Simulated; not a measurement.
## Charge state 0 of V_Mg-V_O in MgO (Fm-3m)

How does the lattice of MgO (Fm-3m) respond to V_Mg-V_O at charge 0, and which states lie at the filling edge? The model is a cell of 54 host atoms with 1 Mg and 1 O taken out.

Program: an electronic-structure code. Level of theory: plane-wave PAW DFT, r2SCAN and PBEsol; relaxation and single points of a defect supercell. Results are calculated unless marked as measured.

This is a report of a sequence of runs, with most program output left out.

## 1. The starting structure

The cell holds 52 atoms: 26 Mg and 26 O. Cell: a = 8.919 Å, b = 8.919 Å, c = 8.919 Å, α = 60.0°, β = 60.0°, γ = 60.0°. It derives from MgO (space group Fm-3m). Nearest the centre at fractional (0.583, 0.583, 0.417): O31 at 2.35 Å, O43 at 2.35 Å, Mg34 at 2.35 Å, Mg32 at 2.35 Å, Mg46 at 2.35 Å, Mg44 at 2.35 Å, O33 at 2.35 Å, O45 at 2.35 Å.

Known beforehand: the electronic dielectric constant, 3.23, and the static one, 10.09, from a response run on this crystal (DFPT, PBEsol) at that run's own cell.

The cell's shortest repeat is 8.9 Å.

The total moment is held at 2 μB.

## 2. Relaxation, r2SCAN

Random displacements of about 0.05 Å break the site symmetry at the start, so that the relaxation can reach a distorted minimum if there is one. Forces are taken at one point at (¼, ¼, ¼). The moment is locked at 2 μB to get this spin state; other moments, where tried, are runs of their own.

Contents of q0_M2.relax/input.yaml:

```yaml
crystal:
  lattice:
    - [0.0, 6.30659265, 6.30659265]
    - [6.30659265, 0.0, 6.30659265]
    - [6.30659265, 6.30659265, 0.0]
  atoms:
    - { symbol: Mg, position: [0.0, 0.0, 0.0] }
    - { symbol: O, position: [0.16666667, 0.16666667, 0.16666667] }
    - { symbol: Mg, position: [0.0, 0.0, 0.33333333] }
    - { symbol: O, position: [0.16666667, 0.16666667, 0.5] }
    - { symbol: Mg, position: [0.0, 0.0, 0.66666667] }
    - { symbol: O, position: [0.16666667, 0.16666667, 0.83333333] }
    - { symbol: Mg, position: [0.0, 0.33333333, 0.0] }
    - { symbol: O, position: [0.16666667, 0.5, 0.16666667] }
    - { symbol: Mg, position: [0.0, 0.33333333, 0.33333333] }
    - { symbol: O, position: [0.16666667, 0.5, 0.5] }
    - { symbol: Mg, position: [0.0, 0.33333333, 0.66666667] }
    - { symbol: O, position: [0.16666667, 0.5, 0.83333333] }
    - { symbol: Mg, position: [0.0, 0.66666667, 0.0] }
    - { symbol: O, position: [0.16666667, 0.83333333, 0.16666667] }
    - { symbol: Mg, position: [0.0, 0.66666667, 0.33333333] }
    - { symbol: O, position: [0.16666667, 0.83333333, 0.5] }
    - { symbol: Mg, position: [0.0, 0.66666667, 0.66666667] }
    - { symbol: O, position: [0.16666667, 0.83333333, 0.83333333] }
    - { symbol: Mg, position: [0.33333333, 0.0, 0.0] }
    - { symbol: O, position: [0.5, 0.16666667, 0.16666667] }
    - { symbol: Mg, position: [0.33333333, 0.0, 0.33333333] }
    - { symbol: O, position: [0.5, 0.16666667, 0.5] }
    - { symbol: Mg, position: [0.33333333, 0.0, 0.66666667] }
    - { symbol: O, position: [0.5, 0.16666667, 0.83333333] }
    - { symbol: Mg, position: [0.33333333, 0.33333333, 0.0] }
    - { symbol: O, position: [0.5, 0.5, 0.16666667] }
    - { symbol: Mg, position: [0.33333333, 0.33333333, 0.33333333] }
    - { symbol: Mg, position: [0.33333333, 0.33333333, 0.66666667] }
    - { symbol: O, position: [0.5, 0.5, 0.83333333] }
    - { symbol: Mg, position: [0.33333333, 0.66666667, 0.0] }
    - { symbol: O, position: [0.5, 0.83333333, 0.16666667] }
    - { symbol: Mg, position: [0.33333333, 0.66666667, 0.33333333] }
    - { symbol: O, position: [0.5, 0.83333333, 0.5] }
    - { symbol: Mg, position: [0.33333333, 0.66666667, 0.66666667] }
    - { symbol: O, position: [0.5, 0.83333333, 0.83333333] }
    - { symbol: Mg, position: [0.66666667, 0.0, 0.0] }
    - { symbol: O, position: [0.83333333, 0.16666667, 0.16666667] }
    - { symbol: Mg, position: [0.66666667, 0.0, 0.33333333] }
    - { symbol: O, position: [0.83333333, 0.16666667, 0.5] }
    - { symbol: Mg, position: [0.66666667, 0.0, 0.66666667] }
    - { symbol: O, position: [0.83333333, 0.16666667, 0.83333333] }
    - { symbol: Mg, position: [0.66666667, 0.33333333, 0.0] }
    - { symbol: O, position: [0.83333333, 0.5, 0.16666667] }
    - { symbol: Mg, position: [0.66666667, 0.33333333, 0.33333333] }
    - { symbol: O, position: [0.83333333, 0.5, 0.5] }
    - { symbol: Mg, position: [0.66666667, 0.33333333, 0.66666667] }
    - { symbol: O, position: [0.83333333, 0.5, 0.83333333] }
    - { symbol: Mg, position: [0.66666667, 0.66666667, 0.0] }
    - { symbol: O, position: [0.83333333, 0.83333333, 0.16666667] }
    - { symbol: O, position: [0.83333333, 0.83333333, 0.5] }
    - { symbol: Mg, position: [0.66666667, 0.66666667, 0.66666667] }
    - { symbol: O, position: [0.83333333, 0.83333333, 0.83333333] }
  host:
    repeats: [3, 3, 3]
    atoms:
      - { symbol: Mg, position: [0.0, 0.0, 0.0] }
      - { symbol: O, position: [0.5, 0.5, 0.5] }
basis:
  ecutwfc: 500
  xc_grid: 2
hamiltonian:
  xc: r2scan
kpoints:
  mp_grid: { grid: [1, 1, 1], shift: [0.25, 0.25, 0.25] }
magnetization:
  spin_polarized: true
  initial_magnetization: 2
  spin_locking: { lock_magnetization: hard }
scf:
  occupations: { method: fixed }
  max_iter: 80
output:
  forces: true
  charged_corrections:
    epsilon: 3.23
    static_epsilon: 10.09
    defect_position: [0.583333, 0.583333, 0.416667]
relax:
  f_tol: 0.02
  max_steps: 80
  random_displacement: { amplitude: 0.05, seed: 3369 }
checkpoint:
  write: "../q0_M2.relax.run"
  compress: false
  write_wavefunctions: true
  write_every: 100000
```

On the command line:

```sh
dft run input.yaml --threads 4 --pin off --max-ram 7536MiB --backend cpu --events-out ev --progress --plain --runs-dir out
```

Run time: 4.4 min. Hardware: 4 threads of Arm Neoverse V2, shared host; peak memory 2.4 GiB; 17 min of CPU time.

Relaxation path:

| step | energy less that of the first step (eV) | largest force component (eV/Å) |
| --- | --- | --- |
| 1 | 0.0000 | 1.4419 |
| 2 | -1.1052 | 0.7596 |
| 3 | -1.4890 | 0.1817 |
| 4 | -1.4935 | 0.2331 |
| 5 | -1.5015 | 0.0250 |
| 6 | -1.5018 | 0.0129 |

The atoms that moved most (Å, from the sites as typed, ahead of the random displacement, the mean shift of all atoms taken out):

| atom | dx | dy | dz | length |
| --- | --- | --- | --- | --- |
| O33 | 0.131 | 0.002 | -0.014 | 0.132 |
| O43 | -0.127 | 0.000 | -0.017 | 0.128 |
| O31 | 0.003 | -0.118 | -0.018 | 0.119 |
| O45 | 0.004 | 0.113 | -0.018 | 0.115 |
| Mg44 | -0.083 | -0.001 | 0.040 | 0.092 |
| O49 | -0.004 | -0.002 | 0.091 | 0.091 |
| Mg13 | 0.040 | -0.001 | -0.074 | 0.084 |
| Mg34 | 0.076 | -0.001 | 0.036 | 0.084 |

The largest force component ends at 0.0129 eV/Å, within the tolerance of 0.02 eV/Å. The energy fell by 1.50 eV, counted from the randomly displaced start.

Neighbours of the ideal centre at the end:

| atom | distance (Å) |
| --- | --- |
| Mg32 | 2.394 |
| Mg46 | 2.396 |
| Mg44 | 2.401 |
| Mg34 | 2.408 |
| O45 | 2.447 |
| O31 | 2.448 |
| O43 | 2.453 |
| O33 | 2.469 |

## 3. Single point on the relaxed structure

Defect states can disperse in a cell of this size, so the energy is taken again at a 2×2×2 shifted mesh, on the relaxed structure. This run also reports how far each state near the gap is spread, and the spin density at the nuclei.

The sampling is now a 2×2×2 shifted mesh.

Contents of q0_M2.point/input.yaml:

```yaml
crystal:
  checkpoint: "../q0_M2.relax.run"
  host: checkpoint
basis:
  ecutwfc: 500
  xc_grid: 2
hamiltonian:
  xc: r2scan
kpoints:
  mp_grid: { grid: [2, 2, 2], shift: [0.5, 0.5, 0.5] }
magnetization:
  spin_polarized: true
  initial_magnetization: 2
  spin_locking: { lock_magnetization: hard }
scf:
  occupations: { method: fermi_dirac, width: 0.01 }
  max_iter: 80
output:
  forces: true
  eigenvalues: true
  charged_corrections:
    epsilon: 3.23
    static_epsilon: 10.09
    defect_position: [0.583333, 0.583333, 0.416667]
  eigenstates: { localisation: true }
  populations: true
  efg: {}
  band_densities: [{ bands: [v1, v1] }, { bands: [c1, c1] }]
  write_density: true
  write_potential: true
  volumetric_format: npy
  elf: true
checkpoint:
  read: "../q0_M2.relax.run"
  write: "../q0_M2.point.run"
  compress: false
  write_wavefunctions: false
  write_every: 100000
```

Wall time 4.1 min (4 threads); peak memory 3.9 GiB.

Under r2SCAN at a 2×2×2 shifted mesh the largest force component on this structure is 0.15 eV/Å, so it isn't at rest in these settings.

States next to the filling edge at the first k-point, on the run's own zero (eigenstates.tsv). The participation number counts the atoms that a state is spread over, of 52; bands count from 0.

| spin | band | energy (eV) | occupation | participation | largest share on | share |
| --- | --- | --- | --- | --- | --- | --- |
| down | 201 | 6.856 | 1.00 | 19.5 | O47 | 0.12 |
| down | 202 | 6.904 | 1.00 | 18.9 | O47 | 0.10 |
| down | 203 | 6.926 | 1.00 | 21.8 | O45 | 0.09 |
| down | 204 | 7.066 | 1.00 | 13.6 | O49 | 0.16 |
| down | 205 | 7.301 | 0.99 | 12.1 | O31 | 0.16 |
| down | 206 | 7.353 | 0.46 | 10.0 | O33 | 0.21 |
| down | 207 | 7.410 | 0.00 | 7.0 | O49 | 0.31 |
| down | 208 | 11.416 | 0.00 | 11.8 | Mg28 | 0.13 |
| down | 209 | 13.920 | 0.00 | 49.5 | Mg28 | 0.03 |
| down | 210 | 15.150 | 0.00 | 33.5 | Mg34 | 0.06 |
| down | 211 | 15.485 | 0.00 | 18.6 | Mg46 | 0.10 |
| up | 203 | 6.818 | 1.00 | 17.6 | O35 | 0.12 |
| up | 204 | 6.842 | 1.00 | 24.9 | O47 | 0.07 |
| up | 205 | 7.004 | 1.00 | 10.7 | O31 | 0.16 |
| up | 206 | 7.114 | 1.00 | 26.6 | O35 | 0.06 |
| up | 207 | 7.147 | 1.00 | 24.5 | O31 | 0.07 |
| up | 208 | 9.548 | 1.00 | 10.5 | Mg28 | 0.15 |
| up | 209 | 13.720 | 0.00 | 50.3 | Mg34 | 0.03 |
| up | 210 | 14.752 | 0.00 | 19.5 | Mg34 | 0.10 |
| up | 211 | 14.909 | 0.00 | 12.8 | Mg46 | 0.13 |
| up | 212 | 15.383 | 0.00 | 23.0 | Mg28 | 0.12 |
| up | 213 | 15.881 | 0.00 | 46.0 | Mg34 | 0.04 |

Valence electrons by atom (Löwdin), nearest atoms first, with the excess over far atoms of the same element, which can also hold differences between inequivalent host sites (the log counts sites from 0):

| atom | distance from the centre (Å) | electrons | excess |
| --- | --- | --- | --- |
| Mg32 | 2.39 | 8.515 | 0.076 |
| Mg46 | 2.40 | 8.515 | 0.077 |
| Mg44 | 2.40 | 8.513 | 0.074 |
| Mg34 | 2.41 | 8.515 | 0.076 |
| O45 | 2.45 | 7.331 | -0.077 |
| O31 | 2.45 | 7.369 | -0.040 |
| O43 | 2.45 | 7.372 | -0.037 |
| O33 | 2.47 | 7.366 | -0.043 |

The largest moments in the atoms' spheres: O49 0.21, O45 0.15, O33 0.11, O31 0.10, O43 0.10, O41 0.06 μB.

Isotropic hyperfine couplings from the contact spin densities (Fermi contact term with core polarisation, no dipolar part), the largest:

| atom | isotope | distance from the centre (Å) | contact spin density (e/Å³) | A (MHz) |
| --- | --- | --- | --- | --- |
| O45 | 17O | 2.45 | 0.253 | -11.4 |
| O22 | 17O | 3.74 | 0.239 | -10.7 |
| O10 | 17O | 3.75 | 0.236 | -10.6 |
| O12 | 17O | 3.76 | 0.235 | -10.6 |
| O24 | 17O | 3.75 | 0.234 | -10.5 |
| Mg28 | 25Mg | 3.20 | 0.517 | -10.5 |
| O49 | 17O | 3.25 | 0.220 | -9.9 |
| O33 | 17O | 2.47 | 0.196 | -8.8 |
| O31 | 17O | 2.45 | 0.196 | -8.8 |
| O43 | 17O | 2.45 | 0.187 | -8.4 |

Spin density in the ac plane at fractional y = 0.583, through the centre.

Values in e/Å³, 13 rows by 16 columns, each cell a mean:
```
 0.001  0.001  0.000  0.000  0.000  0.000  0.001  0.001  0.001  0.000  0.000  0.000  0.000  0.000  0.000  0.000
 0.002  0.003  0.001  0.000  0.000  0.000  0.000  0.002  0.001  0.000  0.000  0.000  0.001  0.001  0.000  0.000
 0.000  0.001  0.004  0.002  0.000  0.000  0.001  0.004  0.001  0.000  0.000  0.000  0.004  0.005  0.000  0.000
 0.000  0.000  0.001  0.000  0.000  0.002  0.002  0.001  0.001  0.000  0.000  0.000  0.001  0.003  0.001  0.000
 0.000  0.000 -0.001  0.000  0.007  0.022  0.027  0.017  0.004  0.000 -0.001 -0.001 -0.001  0.000  0.000  0.000
 0.001  0.000  0.000  0.000  0.013  0.042  0.062  0.052  0.026  0.007  0.000  0.001  0.001 -0.001  0.000  0.000
 0.002  0.003  0.004  0.001  0.006  0.037  0.068  0.067  0.043  0.018  0.004  0.006  0.033  0.023  0.001  0.000
 0.001  0.002  0.002  0.002  0.000  0.013  0.044  0.057  0.043  0.022  0.007  0.002  0.013  0.026  0.007  0.000
 0.000  0.000  0.000  0.000  0.000  0.001  0.009  0.023  0.025  0.016  0.006  0.001  0.000  0.001  0.000  0.000
 0.000  0.000  0.000  0.000  0.000  0.000  0.000  0.001  0.004  0.004  0.001  0.002  0.002  0.000 -0.001 -0.001
 0.000  0.001  0.002  0.000  0.000  0.000  0.001  0.004  0.001 -0.001 -0.001  0.004  0.020  0.013  0.001  0.000
 0.000  0.001  0.004  0.002  0.000  0.000  0.001  0.002  0.001  0.000  0.000  0.000  0.008  0.012  0.002  0.000
 0.000  0.000  0.000  0.001  0.000  0.000  0.001  0.001  0.001  0.000  0.000  0.000 -0.001  0.000  0.000  0.000
```
Columns run along a (8.9 Å), rows up along c (8.9 Å).

Electrostatic potential energy in the ac plane at fractional y = 0.583, through the centre. With pseudopotentials it is smooth inside the atoms' cores, unlike the true potential.

Ten even steps from '0' (-12 eV) to '9' (15 eV), each cell a mean:
```
4346888753357888643578886
7667888876667888877778888
8877888888778888888788888
8863688888735888888447888
6761277667721677778514776
3576477545664675456755764
0157887511478875103688862
0036888630367886200578874
4246788764457887632578887
7667888877677888876678888
8877888888888899988778888
8863588888889999999657888
7761177767899999999846776
3576477545789999999987763
0257887511578999999999861
0036887520367899999999873
4246888753457899999999986
7667888876677889999999988
8877888888778888999999988
8853688888734887889878887
6761277667721676678746766
2576477534665675336766753
0157887400478875102688751
0036887510157886300478874
```
Columns run along a (8.9 Å; values clipped at the 3rd and 97th percentile), rows up along c (8.9 Å).

Valence density in the ac plane at fractional y = 0.583, through the centre. It is the smooth field of the valence electrons, not physical close to the nuclei.

Values in e/Å³, 13 rows by 16 columns, each cell a mean:
```
0.2 0.2 0.1 0.1 0.1 0.2 0.3 0.2 0.1 0.1 0.1 0.3 0.2 0.1 0.1 0.1
0.2 0.7 0.7 0.2 0.1 0.2 0.6 0.8 0.3 0.1 0.1 0.4 0.8 0.5 0.1 0.1
0.2 0.8 1.6 0.8 0.2 0.2 0.5 1.5 1.1 0.3 0.1 0.3 1.1 1.4 0.5 0.2
1.0 0.4 0.5 0.5 0.3 0.5 0.4 0.4 0.6 0.3 0.5 0.6 0.3 0.6 0.4 0.4
0.6 0.4 0.1 0.1 0.1 0.2 0.3 0.1 0.1 0.1 0.2 0.7 0.2 0.1 0.1 0.1
0.2 0.5 0.4 0.1 0.1 0.1 0.1 0.1 0.1 0.0 0.1 0.3 0.5 0.3 0.1 0.1
0.2 0.9 1.6 0.7 0.2 0.1 0.1 0.1 0.1 0.0 0.0 0.2 0.9 1.0 0.4 0.1
0.6 0.4 0.9 0.7 0.3 0.3 0.1 0.1 0.1 0.0 0.0 0.1 0.2 0.6 0.4 0.4
1.1 0.4 0.2 0.2 0.2 0.5 0.4 0.1 0.1 0.0 0.0 0.0 0.0 0.1 0.1 0.2
0.2 0.3 0.2 0.1 0.1 0.1 0.3 0.3 0.1 0.1 0.1 0.1 0.1 0.1 0.1 0.1
0.3 0.9 1.2 0.4 0.1 0.2 0.6 1.3 0.6 0.1 0.1 0.3 0.6 0.5 0.2 0.1
0.4 0.6 1.3 0.8 0.2 0.3 0.4 1.1 1.1 0.4 0.3 0.3 0.7 1.0 0.5 0.3
1.4 0.4 0.3 0.3 0.2 0.9 0.7 0.2 0.3 0.2 0.5 1.1 0.3 0.3 0.3 0.4
```
Columns run along a (8.9 Å), rows up along c (8.9 Å).

## 4. Levels and charges at this geometry, PBEsol

PBEsol on the same structure is run to see how far the result rests on the functional, though not on the errors that semilocal functionals share; the sampling changes too, to one point at (¼, ¼, ¼), so differences hold both changes. This run also reports how far each state near the gap is spread, and the spin density at the nuclei.

The sampling is now one point at (¼, ¼, ¼).

q0_M2.pbesol/input.yaml, as its differences from q0_M2.point/input.yaml of step 3:

```diff
@@ -4,8 +4,8 @@
 basis:
-  ecutwfc: 500
+  ecutwfc: 420
   xc_grid: 2
 hamiltonian:
-  xc: r2scan
+  xc: pbesol
 kpoints:
-  mp_grid: { grid: [2, 2, 2], shift: [0.5, 0.5, 0.5] }
+  mp_grid: { grid: [1, 1, 1], shift: [0.25, 0.25, 0.25] }
 magnetization:
@@ -33,4 +33,3 @@
 checkpoint:
-  read: "../q0_M2.relax.run"
-  write: "../q0_M2.point.run"
+  write: "../q0_M2.pbesol.run"
   compress: false
```

It took 34 s on 4 threads; peak memory 1.7 GiB.

Under PBEsol at one point at (¼, ¼, ¼) the largest force component on this structure is 0.15 eV/Å, so it isn't at rest in these settings.

The largest moments in the atoms' spheres: O49 0.18, O45 0.13, O33 0.09, O31 0.07, O43 0.06, O41 0.06 μB.

Isotropic hyperfine couplings from the contact spin densities (Fermi contact term with core polarisation, no dipolar part), the largest:

| atom | isotope | distance from the centre (Å) | contact spin density (e/Å³) | A (MHz) |
| --- | --- | --- | --- | --- |
| O24 | 17O | 3.75 | 0.312 | -14.0 |
| O12 | 17O | 3.76 | 0.311 | -14.0 |
| O16 | 17O | 3.14 | 0.283 | -12.7 |
| O39 | 17O | 3.14 | 0.281 | -12.6 |
| O22 | 17O | 3.74 | 0.272 | -12.2 |

Spin density in the ac plane at fractional y = 0.583, through the centre.

Ten even steps from '_' (-0.001 e/Å³) to '@' (0.067 e/Å³), each cell a mean:
```
__________________________________________________
__________________________________________________
__________________________________________________
__________________________________________________
________________________________________..________
________________________________________....______
__________________________________________________
______________..........__________________________
____________..::======--::________________________
____________..--++####**==::..____________________
____________..--**%%@@%%**--::____________________
______________::++%%@@@@##++--..____..::::________
________..____..==##@@@@##++--..____..==**--______
________________::++%%%%##++--::..____::====..____
__________________::++****++--::..______......____
____________________::======--::..________________
______________________..::::::..__________________
__________________________....____________________
______________________________________..__________
____________________________________..::::________
______....____________________________::--..______
________..______________________________....______
__________________________________________________
__________________________________________________
```
Columns run along a (8.9 Å), rows up along c (8.9 Å).

From the caveats of place-levels on the r2SCAN run of this state at a 2×2×2 shifted mesh, each cut to its opening words:

- charge 0 (2 μB): its alignment with the host at atomic sites is doubtful: the cell is too small to show whether the defect's potential has decayed: take a larger one
- charge 0 (2 μB): the far atoms show a dipole or second moment of the defect's charge, for which the correction takes or leaves out 1.138 eV: further moments aren't read, and [...]
- charge 0 (2 μB): its moments are held at its close (magnetization.spin_locking), by a field of 1.210 eV a Bohr magneton, and its energy and levels are of the state that this [...]
- charge 0 (2 μB): flagged: stability check not made

## 5. Summary of results

| Property | Result |
| --- | --- |
| charge | 0 |
| total moment | 2.00 μB, locked in the input |
| energy over the lowest state of this charge, uncorrected | 2.66 eV |
| energy gained in the first finished relaxation of this state as set up | 1.50 eV, from the randomly displaced start |
| largest displacement from the ideal sites (r2SCAN) | 0.13 Å |
| atoms nearest to the centre (r2SCAN) | Mg 2.39, Mg 2.40, Mg 2.40, Mg 2.41, O 2.45, O 2.45, O 2.45, O 2.47 Å |
| states at the filling edge (r2SCAN, 2×2×2 shifted mesh) | filled in part |
| largest moment in an atom's sphere (r2SCAN, 2×2×2 shifted mesh) | 0.21 μB on O49 |
| states at the filling edge (PBEsol, one point at (¼, ¼, ¼)) | filled in part |

**Reading.** At charge 0 the cell relaxes by 1.50 eV from its start (a figure that depends in part on that start) in its first finished relaxation; after the last one (r2SCAN) atoms stand up to 0.13 Å from the ideal sites. place-levels (r2SCAN) holds charge 0 at 0 μB (lowest) and 2 μB (2.66 eV over the lowest), and puts (+1/0) at -0.01 eV (with band filling) and (0/−1) at 3.03 eV above the valence top, with a gap of 5.68 eV. Another run of this charge, with another spin or start, lies 2.66 eV lower under r2SCAN at a 2×2×2 shifted mesh, so this is not the ground state. The energy fell by 1.502 eV from the randomly displaced start; against the sites as typed, O33 ends farthest off, by 0.13 Å, once the mean shift is taken out. Under r2SCAN at a 2×2×2 shifted mesh the largest force component on this structure is 0.15 eV/Å, so it isn't at rest in these settings. Under r2SCAN at a 2×2×2 shifted mesh, some levels at the filling edge are filled in part, under a smearing of 0.01 eV. Under PBEsol at one point at (¼, ¼, ¼), some levels at the filling edge are filled in part, under a smearing of 0.01 eV. What this leaves open (r2SCAN results): the images are only 8.9 Å apart; r2SCAN makes the gap too small and tends to spread out bound carriers; force components of up to 0.15 eV/Å remain in a run at the final settings.

[Logs are printed without paths, hosts, clocks, repeated set-up lines and the standing remarks that a program may print on its own settings, such as how far it seeks lower states.]

[Hosts, paths, dates, database ids (printed as entryN), source tags and the programs' standing remarks are cut or masked in the printed files.]

[A defect's name tells the site on which it was built; relaxed atoms can leave that site.]

[For some hosts the program warned that the k-mesh of the response run may be too coarse for force constants and the static dielectric constant; such warnings are not shown here.]
